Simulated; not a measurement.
## Angle-resolved view of four-layer GeS

How far below the vacuum do the levels of four-layer GeS lie, and where along the normal do they sit?

Program: an electronic-structure code. Level of theory: DFT, LDA, plane-wave PAW, default files, scalar-relativistic. Results are calculated unless marked as measured.

Report form: the programs' logs are mostly left out.

### 1. The structure

It takes space group Cmcm (No. 63, orthorhombic). Conventional cell: a = 3.868 Å, b = 11.058 Å, c = 3.862 Å, α = 90.00°, β = 90.00°, γ = 90.00°. Nearest to Ge lie 5 S at 2.35 to 2.74 Å. S has 5 Ge at 2.35 to 2.74 Å nearest. Farther neighbours and most contacts between anions are not listed.

Coordinates:

```cif
data_structure
_symmetry_space_group_name_H-M 'P 1'
_symmetry_Int_Tables_number 1
_cell_length_a 5.8575
_cell_length_b 5.8575
_cell_length_c 3.8618
_cell_angle_alpha 90.000
_cell_angle_beta 90.000
_cell_angle_gamma 141.439
_cell_volume 82.59
loop_
_atom_site_label
_atom_site_type_symbol
_atom_site_fract_x
_atom_site_fract_y
_atom_site_fract_z
_atom_site_occupancy
Ge1 Ge 0.13830 0.86170 0.25000 1
Ge2 Ge 0.86170 0.13830 0.75000 1
S3 S 0.35090 0.64910 0.25000 1
S4 S 0.64910 0.35090 0.75000 1
```

### 2. The crystal that the slab is cut from

The crystal itself, as given and without relaxation, is the reference for what the surface changes.

input.yaml

```yaml
crystal:
  lattice:
    - [1.9341189539, -5.5289978241, 0.0]
    - [1.9341189539, 5.5289978241, 0.0]
    - [0.0, 0.0, 3.86175071]
  atoms:
    - { symbol: Ge, position: [0.13830015, 0.86169985, 0.25] }
    - { symbol: Ge, position: [0.86169985, 0.13830015, 0.75] }
    - { symbol: S, position: [0.35090328, 0.64909672, 0.25] }
    - { symbol: S, position: [0.64909672, 0.35090328, 0.75] }
kpoints:
  mp_grid: { grid: [8, 8, 8] }
scf:
  occupations: { method: fermi_dirac, width: 0.02 }
  n_extra_bands: 12
hamiltonian:
  xc: lda
  pseudopotentials: { kind: paw }
output:
  forces: true
  stress: true
  dos:
    projected: true
    de: 0.05
    e_range: [-30, 12]
    nscf_kmesh: { grid: [12, 12, 10] }
```

Run with:

```bash
$ dft run input.yaml --threads 4 --pin off --max-ram 14336MiB --backend cpu --events-out ev --progress --plain --runs-dir out
```

Elapsed: 12 s, on 4 threads of Intel Xeon at 2.70GHz, shared host; peak memory 0.6 GiB; 45 s of CPU time.

This step gave:

```yaml
free_energy: -10171.4759 eV
fermi_energy: 7.559 eV
symmetry_operations: 8
pressure: -3.430 GPa
gap_on_the_k_mesh: 0.4908 eV
zero_of_energy: valence-band maximum
share_of_occupied_states_in_no_projected_shell: 0.0036 of the occupied states in the window
```

The DOS has structure finer than the step of the table below, so its rows give means over 1 eV, whole bins alone (the curve runs from -26.1 to 8.57 eV). Peaks (eV: height): total -24.6: 200; S 3p -2.7: 2.18, -2.0: 3.36, -0.6: 3.53, 5.5: 0.782; Ge 4p -12.4: 0.866, -3.8: 0.848, 1.7: 1.99, 4.1: 1.75; Ge 4s -12.5: 0.228, -8.1: 1.40, -7.3: 1.34, -0.6: 0.988; S 3s -12.4: 4.49.

Table of DOS by E, zero at the valence-band maximum; means over each step; values in states/eV/cell:

| E (eV) | total | S 3p | Ge 4p | Ge 4s | S 3s | Ge 3d |
| --- | --- | --- | --- | --- | --- | --- |
| -25 | 20.0 | 0.00633 | 0.00125 | 8.5e-5 | 0.00379 | 20.0 |
| -24 | 0 | 0 | 0 | 0 | 0 | 0 |
| -23 | 0 | 0 | 0 | 0 | 0 | 0 |
| -22 | 0 | 0 | 0 | 0 | 0 | 0 |
| -21 | 0 | 0 | 0 | 0 | 0 | 0 |
| -20 | 0 | 0 | 0 | 0 | 0 | 0 |
| -19 | 0 | 0 | 0 | 0 | 0 | 0 |
| -18 | 0 | 0 | 0 | 0 | 0 | 0 |
| -17 | 0 | 0 | 0 | 0 | 0 | 0 |
| -16 | 0 | 0 | 0 | 0 | 0 | 0 |
| -15 | 0.0230 | 4.3e-4 | 0.00188 | 0.00701 | 0.0137 | 0 |
| -14 | 0.906 | 0.0312 | 0.162 | 0.185 | 0.527 | 2.8e-4 |
| -13 | 1.78 | 0.0376 | 0.316 | 0.150 | 1.27 | 0.00205 |
| -12 | 1.29 | 0.00663 | 0.183 | 0.0331 | 1.06 | 0.00212 |
| -11 | 0 | 0 | 0 | 0 | 0 | 0 |
| -10 | 0 | 0 | 0 | 0 | 0 | 0 |
| -9 | 0.650 | 0.199 | 0.0165 | 0.414 | 0.0183 | 0 |
| -8 | 1.92 | 0.523 | 0.0578 | 1.19 | 0.145 | 3.4e-4 |
| -7 | 1.03 | 0.274 | 0.0237 | 0.544 | 0.186 | 0 |
| -6 | 0.653 | 0.269 | 0.136 | 0.149 | 0.0956 | 0 |
| -5 | 1.22 | 0.651 | 0.450 | 0.0848 | 0.0253 | 4.9e-4 |
| -4 | 2.13 | 1.31 | 0.710 | 0.0704 | 0.0229 | 9.6e-4 |
| -3 | 2.71 | 1.81 | 0.707 | 0.122 | 0.0443 | 0.00139 |
| -2 | 2.94 | 2.10 | 0.551 | 0.224 | 0.0263 | 0.00146 |
| -1 | 2.52 | 1.49 | 0.456 | 0.471 | 0.0529 | 7.7e-4 |
| 0 | 0.228 | 0.136 | 0.0321 | 0.0513 | 0.00403 | 0 |
| 1 | 0.671 | 0.0614 | 0.485 | 0.0311 | 0.0664 | 0 |
| 2 | 2.21 | 0.303 | 1.59 | 0.0505 | 0.159 | 2.9e-4 |
| 3 | 2.45 | 0.561 | 1.54 | 0.0620 | 0.0823 | 3.8e-4 |
| 4 | 2.69 | 0.670 | 1.50 | 0.0616 | 0.0572 | 2.6e-4 |
| 5 | 2.58 | 0.666 | 1.32 | 0.0417 | 0.0558 | 0 |
| 6 | 1.98 | 0.460 | 0.786 | 0.0136 | 0.0312 | 0 |
| 7 | 2.03 | 0.202 | 0.374 | 0.00473 | 0.0121 | 0 |
| 8 | 1.73 | 0.0454 | 0.107 | 0.00405 | 0.00655 | 0 |

Simulated valence spectra by photon energy, shown to 13 eV, since a deeper line would dwarf them at some energies; the 100 % can be that line's tail at the edge; this run's widths, added to any smearing of the DOS itself: Gaussian 0.1 eV, Lorentzian 0.05 eV plus 0.05 an eV of depth. Table of intensity by binding energy, zero at the valence-band maximum; values in % of the maximum within 13 eV:

```csv
binding energy (eV),21.2 eV,150 eV,400 eV,1486.7 eV,5414.7 eV
-1.0,0.764,2.80,2.96,1.65,0.934
-0.5,1.18,3.31,3.50,2.10,1.30
0.0,2.63,4.92,5.20,3.62,2.66
0.5,49.6,55.2,57.9,52.1,47.2
1.0,54.6,58.6,63.0,59.1,53.6
1.5,34.5,36.4,38.4,33.4,27.6
2.0,95.2,95.6,95.6,72.6,47.3
2.5,68.8,68.6,69.5,53.6,34.5
3.0,67.5,65.4,67.4,53.5,34.6
3.5,61.0,57.5,59.8,47.7,29.9
4.0,51.7,48.4,51.0,41.4,26.4
4.5,37.8,36.1,38.8,32.7,22.3
5.0,28.4,28.5,31.3,27.6,20.7
5.5,21.0,24.4,27.3,25.6,21.6
6.0,10.8,17.9,20.8,21.6,22.0
6.5,6.76,16.8,20.2,23.2,27.1
7.0,8.82,22.8,28.1,35.3,44.2
7.5,13.8,34.0,42.9,57.9,76.6
8.0,15.1,35.4,44.7,60.8,82.5
8.5,13.9,31.9,39.9,53.0,72.2
9.0,5.86,16.7,20.1,23.3,29.8
9.5,1.80,9.78,11.3,9.94,10.4
10.0,0.935,8.95,10.2,7.89,7.10
10.5,0.612,9.47,10.8,8.35,7.03
11.0,0.446,11.0,12.9,10.8,9.25
11.5,-,15.2,18.5,18.4,16.7
12.0,-,30.9,40.4,49.3,48.1
12.5,-,55.9,75.2,99.2,99.2
```

The spectra weight each projected shell by its atomic cross section (Dirac–Hartree–Slater) and angular factor, for unpolarised light with the analyser at 45° from the beam. Broadening, on top of any smearing of the DOS itself: a Gaussian of 0.1 eV and a Lorentzian of 0.05 eV plus 0.05 times the binding energy (full widths), Fermi edge at 300 K. Curves are cut 10 eV under the photon energy, above any shell that the free atom's threshold puts out of reach, or at the lower edge of the window: 11.2 eV at 21.2 eV, 26.2 eV at 150 eV, 26.2 eV at 400 eV, 26.2 eV at 1486.7 eV and 26.2 eV at 5414.7 eV. Dipole terms alone, which is rough above 3 keV; no background, satellites or final-state effects.

How the area divides among the shells (%):

| shell | 21.2 eV | 150 eV | 400 eV | 1486.7 eV | 5414.7 eV |
| --- | --- | --- | --- | --- | --- |
| Ge 4s | 0.1 | 0.7 | 1.1 | 5.2 | 24.6 |
| Ge 4p | 19.5 | 0.3 | 0.7 | 2.8 | 6.3 |
| Ge 3d | 0.0 | 93.3 | 92.6 | 80.8 | 45.4 |
| S 3s | 0.0 | 1.5 | 1.9 | 6.4 | 18.8 |
| S 3p | 80.5 | 4.3 | 3.7 | 4.9 | 4.8 |

At this lattice the functional leaves a pressure of -3.4 GPa, which narrows the bands against the functional's own equilibrium.

### 3. Relaxation

System of this step: GeS. The cell holds 16 atoms: 8 Ge and 8 S. Its edges and angles: a = 3.862 Å, b = 3.868 Å, c = 34.057 Å, α = 90.0°, β = 90.0°, γ = 90.0°. It derives from GeS. How the cell was made: sheets cut from a layered crystal; 4 sheets. Regions: L1, 2 atoms (1 S and 1 Ge); L2, 2 atoms (1 Ge and 1 S); L3, 2 atoms (1 S and 1 Ge); mid, 4 atoms (2 S and 2 Ge); rest, 6 atoms (3 S and 3 Ge). Vacuum lies along c.

Levels and vacuum steps follow bond lengths, so the atoms are relaxed first. A dispersion term is on, which sets the spacing of the sheets. Its parameters are those fitted for PBE, a rough choice beside LDA, which binds strongly by itself.

input.yaml

```yaml
crystal:
  lattice:
    - [3.86175071, 0.0, 0.0]
    - [0.0, 3.868237908, 0.0]
    - [0.0, 0.0, 34.0573463827]
  atoms:
    - { symbol: Ge, position: [0.75, 0.0, 0.779783195] }
    - { symbol: S, position: [0.25, 0.5, 0.776277684] }
    - { symbol: S, position: [0.75, 0.0, 0.71075361] }
    - { symbol: Ge, position: [0.25, 0.5, 0.707248099] }
    - { symbol: Ge, position: [0.75, 0.5, 0.617439431] }
    - { symbol: S, position: [0.25, 0.0, 0.613933919] }
    - { symbol: S, position: [0.75, 0.5, 0.548409846] }
    - { symbol: Ge, position: [0.25, 0.0, 0.544904334] }
    - { symbol: Ge, position: [0.75, 0.0, 0.455095666] }
    - { symbol: S, position: [0.25, 0.5, 0.451590154] }
    - { symbol: S, position: [0.75, 0.0, 0.386066081] }
    - { symbol: Ge, position: [0.25, 0.5, 0.382560569] }
    - { symbol: Ge, position: [0.75, 0.5, 0.292751901] }
    - { symbol: S, position: [0.25, 0.0, 0.28924639] }
    - { symbol: S, position: [0.75, 0.5, 0.223722316] }
    - { symbol: Ge, position: [0.25, 0.0, 0.220216805] }
kpoints:
  mp_grid: { grid: [6, 6, 1] }
scf:
  occupations: { method: fermi_dirac, width: 0.02 }
  n_extra_bands: 13
hamiltonian:
  xc: lda
  pseudopotentials: { kind: paw }
  dispersion: d3bj
output:
  forces: true
  write_potential: true
  volumetric_format: []
relax:
  f_tol: 0.03
  max_steps: 45
```

It took 1.8 min on 4 threads; peak memory 1.5 GiB.

Relaxation path:

```
step  energy less that of the first step (eV)  largest force component (eV/Å)
   1                                   0.0000                          0.2815
   2                                  -0.1550                          0.1538
   3                                  -0.2964                          0.0962
   4                                  -0.4066                          0.0642
   5                                  -0.4468                          0.0562
   6                                  -0.4472                          0.0354
   7                                  -0.4477                          0.0007
```

The run keeps the 8 symmetry operations that it works with, so distortions that break them were not tested.

The atoms that moved most (Å):

```csv
atom,dx,dy,dz,length
Ge1,0.000,0.000,-0.754,0.754
Ge16,0.000,0.000,0.754,0.754
S3,0.000,0.000,-0.728,0.728
S14,0.000,0.000,0.728,0.728
S15,0.000,0.000,0.706,0.706
S2,0.000,0.000,-0.706,0.706
Ge4,0.000,0.000,-0.692,0.692
Ge13,0.000,0.000,0.692,0.692
```

The relaxed structure:

```cif
data_structure
_symmetry_space_group_name_H-M 'P 1'
_symmetry_Int_Tables_number 1
_cell_length_a 3.8618
_cell_length_b 3.8682
_cell_length_c 34.0573
_cell_angle_alpha 90.000
_cell_angle_beta 90.000
_cell_angle_gamma 90.000
_cell_volume 508.75
loop_
_atom_site_label
_atom_site_type_symbol
_atom_site_fract_x
_atom_site_fract_y
_atom_site_fract_z
_atom_site_occupancy
Ge1 Ge 0.75000 0.00000 0.75766 1
S2 S 0.25000 0.50000 0.75553 1
S3 S 0.75000 0.00000 0.68937 1
Ge4 Ge 0.25000 0.50000 0.68693 1
Ge5 Ge 0.75000 0.50000 0.61021 1
S6 S 0.25000 0.00000 0.60670 1
S7 S 0.75000 0.50000 0.54162 1
Ge8 Ge 0.25000 0.00000 0.53812 1
Ge9 Ge 0.75000 0.00000 0.46188 1
S10 S 0.25000 0.50000 0.45838 1
S11 S 0.75000 0.00000 0.39330 1
Ge12 Ge 0.25000 0.50000 0.38979 1
Ge13 Ge 0.75000 0.50000 0.31307 1
S14 S 0.25000 0.00000 0.31063 1
S15 S 0.75000 0.50000 0.24447 1
Ge16 Ge 0.25000 0.00000 0.24234 1
```

This step gave:

```yaml
free_energy: -40690.5746 eV
fermi_energy: 3.546 eV
gap_on_the_k_mesh: 0.9090 eV
ionisation_potential_upper_face: 4.817 eV
upper_vacuum_level_less_the_lowest_empty_level_kohn_sham_affinity: 3.908 eV
ionisation_potential_lower_face: 4.817 eV
```

Moves this large partly reflect the lattice, which isn't this functional's own: the parent crystal stands at -3.4 GPa.

### 4. Layer-resolved bands, DOS and potential

The main run: bands along the zone's path, each state's share in the top and middle regions, the DOS and the planar potential.

input.yaml

```yaml
crystal:
  lattice:
    - [3.86175071, 0.0, 0.0]
    - [0.0, 3.868237908, 0.0]
    - [0.0, 0.0, 34.0573463827]
  atoms:
    - { symbol: Ge, position: [0.75, 0.0, 0.7576579449] }
    - { symbol: S, position: [0.25, 0.5, 0.7555337305] }
    - { symbol: S, position: [0.75, 0.0, 0.6893704129] }
    - { symbol: Ge, position: [0.25, 0.5, 0.6869283669] }
    - { symbol: Ge, position: [0.75, 0.5, 0.61020876] }
    - { symbol: S, position: [0.25, 0.0, 0.606701395] }
    - { symbol: S, position: [0.75, 0.5, 0.5416201056] }
    - { symbol: Ge, position: [0.25, 0.0, 0.5381177317] }
    - { symbol: Ge, position: [0.75, 0.0, 0.4618822683] }
    - { symbol: S, position: [0.25, 0.5, 0.4583798944] }
    - { symbol: S, position: [0.75, 0.0, 0.393298605] }
    - { symbol: Ge, position: [0.25, 0.5, 0.38979124] }
    - { symbol: Ge, position: [0.75, 0.5, 0.3130716331] }
    - { symbol: S, position: [0.25, 0.0, 0.3106295871] }
    - { symbol: S, position: [0.75, 0.5, 0.2444662695] }
    - { symbol: Ge, position: [0.25, 0.0, 0.2423420551] }
kpoints:
  mp_grid: { grid: [8, 8, 1] }
scf:
  occupations: { method: fermi_dirac, width: 0.02 }
  n_extra_bands: 17
hamiltonian:
  xc: lda
  pseudopotentials: { kind: paw }
output:
  forces: true
  write_potential: true
  volumetric_format: []
  dos:
    projected: true
    de: 0.05
    e_range: [-30, 12]
    method: { smearing: { sigma: 0.12, scheme: gaussian } }
  eigenstates:
    kpoints:
      - [0.5, 0.0, 0.0]
      - [0.45, 0.0, 0.0]
      - [0.4, 0.0, 0.0]
      - [0.35, 0.0, 0.0]
      - [0.3, 0.0, 0.0]
      - [0.25, 0.0, 0.0]
      # [... 28 more points ...]
      - [0.5, 0.125, 0.0]
      - [0.5, 0.0625, 0.0]
    e_range: [-8.0, 6.0]
    unfold:
      supercell_matrix: [[1, 0, 0], [0, 1, 0], [0, 0, 1]]
      layers:
        axis: 3
        edges: [0.124893, 0.351431, 0.39091, 0.60909, 0.648568, 0.875105]
```

The job ended after 63 s (4 threads; peak memory 2.2 GiB).

This step gave:

```
free energy                                                         : -40685.7009 eV
Fermi energy                                                        : 3.521 eV
gap on the k-mesh                                                   : 0.8954 eV
share of occupied states in no projected shell                      : 0.0039 of the occupied states in the window
ionisation potential, upper face                                    : 4.831 eV
upper vacuum level less the lowest empty level (Kohn–Sham affinity) : 4.067 eV
ionisation potential, lower face                                    : 4.831 eV
gap on the path                                                     : 0.764 eV
```

A(k,E), total over k along the path and E. Zero: valence-band maximum.

Ten even steps from '_' (0.1 eV⁻¹) to '@' (10.7 eV⁻¹), each cell a mean:
```
::==++++--**++::..______..++====++**==++++::**==--..__________::--==::++::
@@##**++**++--............::##==++**%%++::==++::________________::++::++@@
@@@@****++--..____________..--##==**####++##..____________________--##++@@
****##==--....................--******==**..________________________==##**
..::::::..____________________..::------::__________________________..::..
......::..____________________..::........____________________________....
::--====--::................::======::--::..________________________..::::
**++--::--==++==============++--::==%%%%**==..____________________::++%%**
++++========++==::::::::--++++++++++----====++::..____________..::==++--++
----++****++++**++==--==****++++++==--::::====++====--::::::--======--::--
@@%%**======--==++******++------==##@@##====++======++**##**++====++--++@@
####**++----------==++==------==******##**==++++====----------==++==++%%##
::--++****++--::::::::..::--++****==--==##++==++++--........::++==++++++::
--::--==****##**====--==++####++--::::--++++==++++++--::..::==++++--**----
::::::..::--++**##########++--..::::::::--**==::--++++++++++++==..====::::
..............::--==++==::..........::::::--##--..::==++**++::..--##::::..
____............::::::::..........__________::##==............::%%..______
________........::======........______________::##++::......--%%::________
____________::--==--::--++::____________________..**##++==**%%::__________
__________..----....__..::--..____________________..==##%%**::____________
________..::::____________..::..____________________..::::..______________
______..::::________..______::::..______________..::======--..____________
```
Columns: k along the path (Å⁻¹) from 0 to 3.25 (not evenly spaced); rows upwards: E (eV) from -7.26 to 2.70.

A(k,E), top over k along the path and E. Zero: valence-band maximum.

Values in eV⁻¹, 12 rows by 16 columns, each cell a mean:
```
1.57 1.50 1.54 0.55 0.38 0.68 1.52 1.73 1.42 1.26 0.54 0.18 0.13 0.34 1.03 1.35
2.31 1.63 0.74 0.35 0.33 0.35 1.18 1.83 1.84 0.92 0.10 0.06 0.06 0.08 0.81 2.07
0.56 0.57 0.22 0.21 0.25 0.23 0.31 0.77 0.70 0.19 0.07 0.05 0.05 0.06 0.19 0.56
0.94 1.01 0.63 0.42 0.47 0.44 0.82 1.06 1.01 0.30 0.09 0.07 0.07 0.08 0.28 0.84
1.35 1.13 1.46 1.13 0.84 1.24 1.43 1.27 1.32 1.25 0.39 0.19 0.16 0.28 1.09 1.45
1.72 1.42 1.25 1.55 1.56 1.47 1.17 1.54 1.31 1.18 1.35 1.33 1.38 1.33 1.24 1.38
1.61 1.65 0.96 0.71 0.88 0.71 1.24 1.65 1.78 1.47 1.47 0.90 0.78 1.26 1.52 1.78
0.83 1.02 1.73 1.75 1.53 1.83 1.46 0.85 1.03 1.35 1.20 1.30 1.05 1.35 1.23 0.99
0.35 0.43 0.54 0.96 1.33 0.86 0.49 0.38 0.39 1.12 0.84 0.87 1.16 0.68 1.17 0.38
0.08 0.18 0.32 0.71 1.00 0.61 0.26 0.11 0.07 0.19 1.29 0.83 0.46 1.32 0.32 0.07
0.04 0.08 0.52 0.72 0.41 0.76 0.27 0.05 0.04 0.06 0.27 1.37 1.76 0.58 0.07 0.04
0.03 0.36 0.54 0.14 0.19 0.18 0.60 0.10 0.02 0.04 0.24 0.80 1.01 0.28 0.03 0.02
```
Columns: k along the path (Å⁻¹) from 0 to 3.25 (not evenly spaced); rows upwards: E (eV) from -7.26 to 2.70.

A(k,E), middle over k along the path and E. Zero: valence-band maximum.

Ten even steps from '0' (0.03 eV⁻¹) to '9' (4.25 eV⁻¹), each cell a mean:
```
2434354200001533454452543210001234232
8554553100001263556424620000000025148
7856531000000037455657100000000003657
6674311111111114656352000000000000576
1212100000000001333420000000000000121
1111100000000001211110000000000000011
2243321000000113442221000000000000112
5532234333333343248854100000000002475
5444344322223454554343531000000134445
3356555654345555543224344432224443423
9965433355454333578754433346654335359
7765433334553335666753443332233353477
2355553222212355532464443211012434552
2234666543335665322245454321113453522
2221235676666532122235324544445413422
2111111235553111112224731246653128322
0011111112221111100001373111111282000
0000111123431111000000027521113820000
0000002343234200000000002775468300000
0000012210012210000000000147862000000
0000122000000121000000000011210000000
0001120000100021100000001333211000000
```
Columns: k along the path (Å⁻¹) from 0 to 3.25 (not evenly spaced); rows upwards: E (eV) from -7.26 to 2.70.

[end of part 1 of 3]

[Logs are printed without paths, hosts, clocks, repeated set-up lines and the standing remarks that a program may print on its own settings, such as how far it seeks lower states.]

[Hosts, paths, dates, database ids (printed as entryN), source tags and the programs' standing remarks are cut or masked in the printed files.]

[Maps of the electrostatic potential energy from the program leave out the sawtooth potential of an applied field or a dipole correction, so their vacuum need not be flat; work functions include it.]
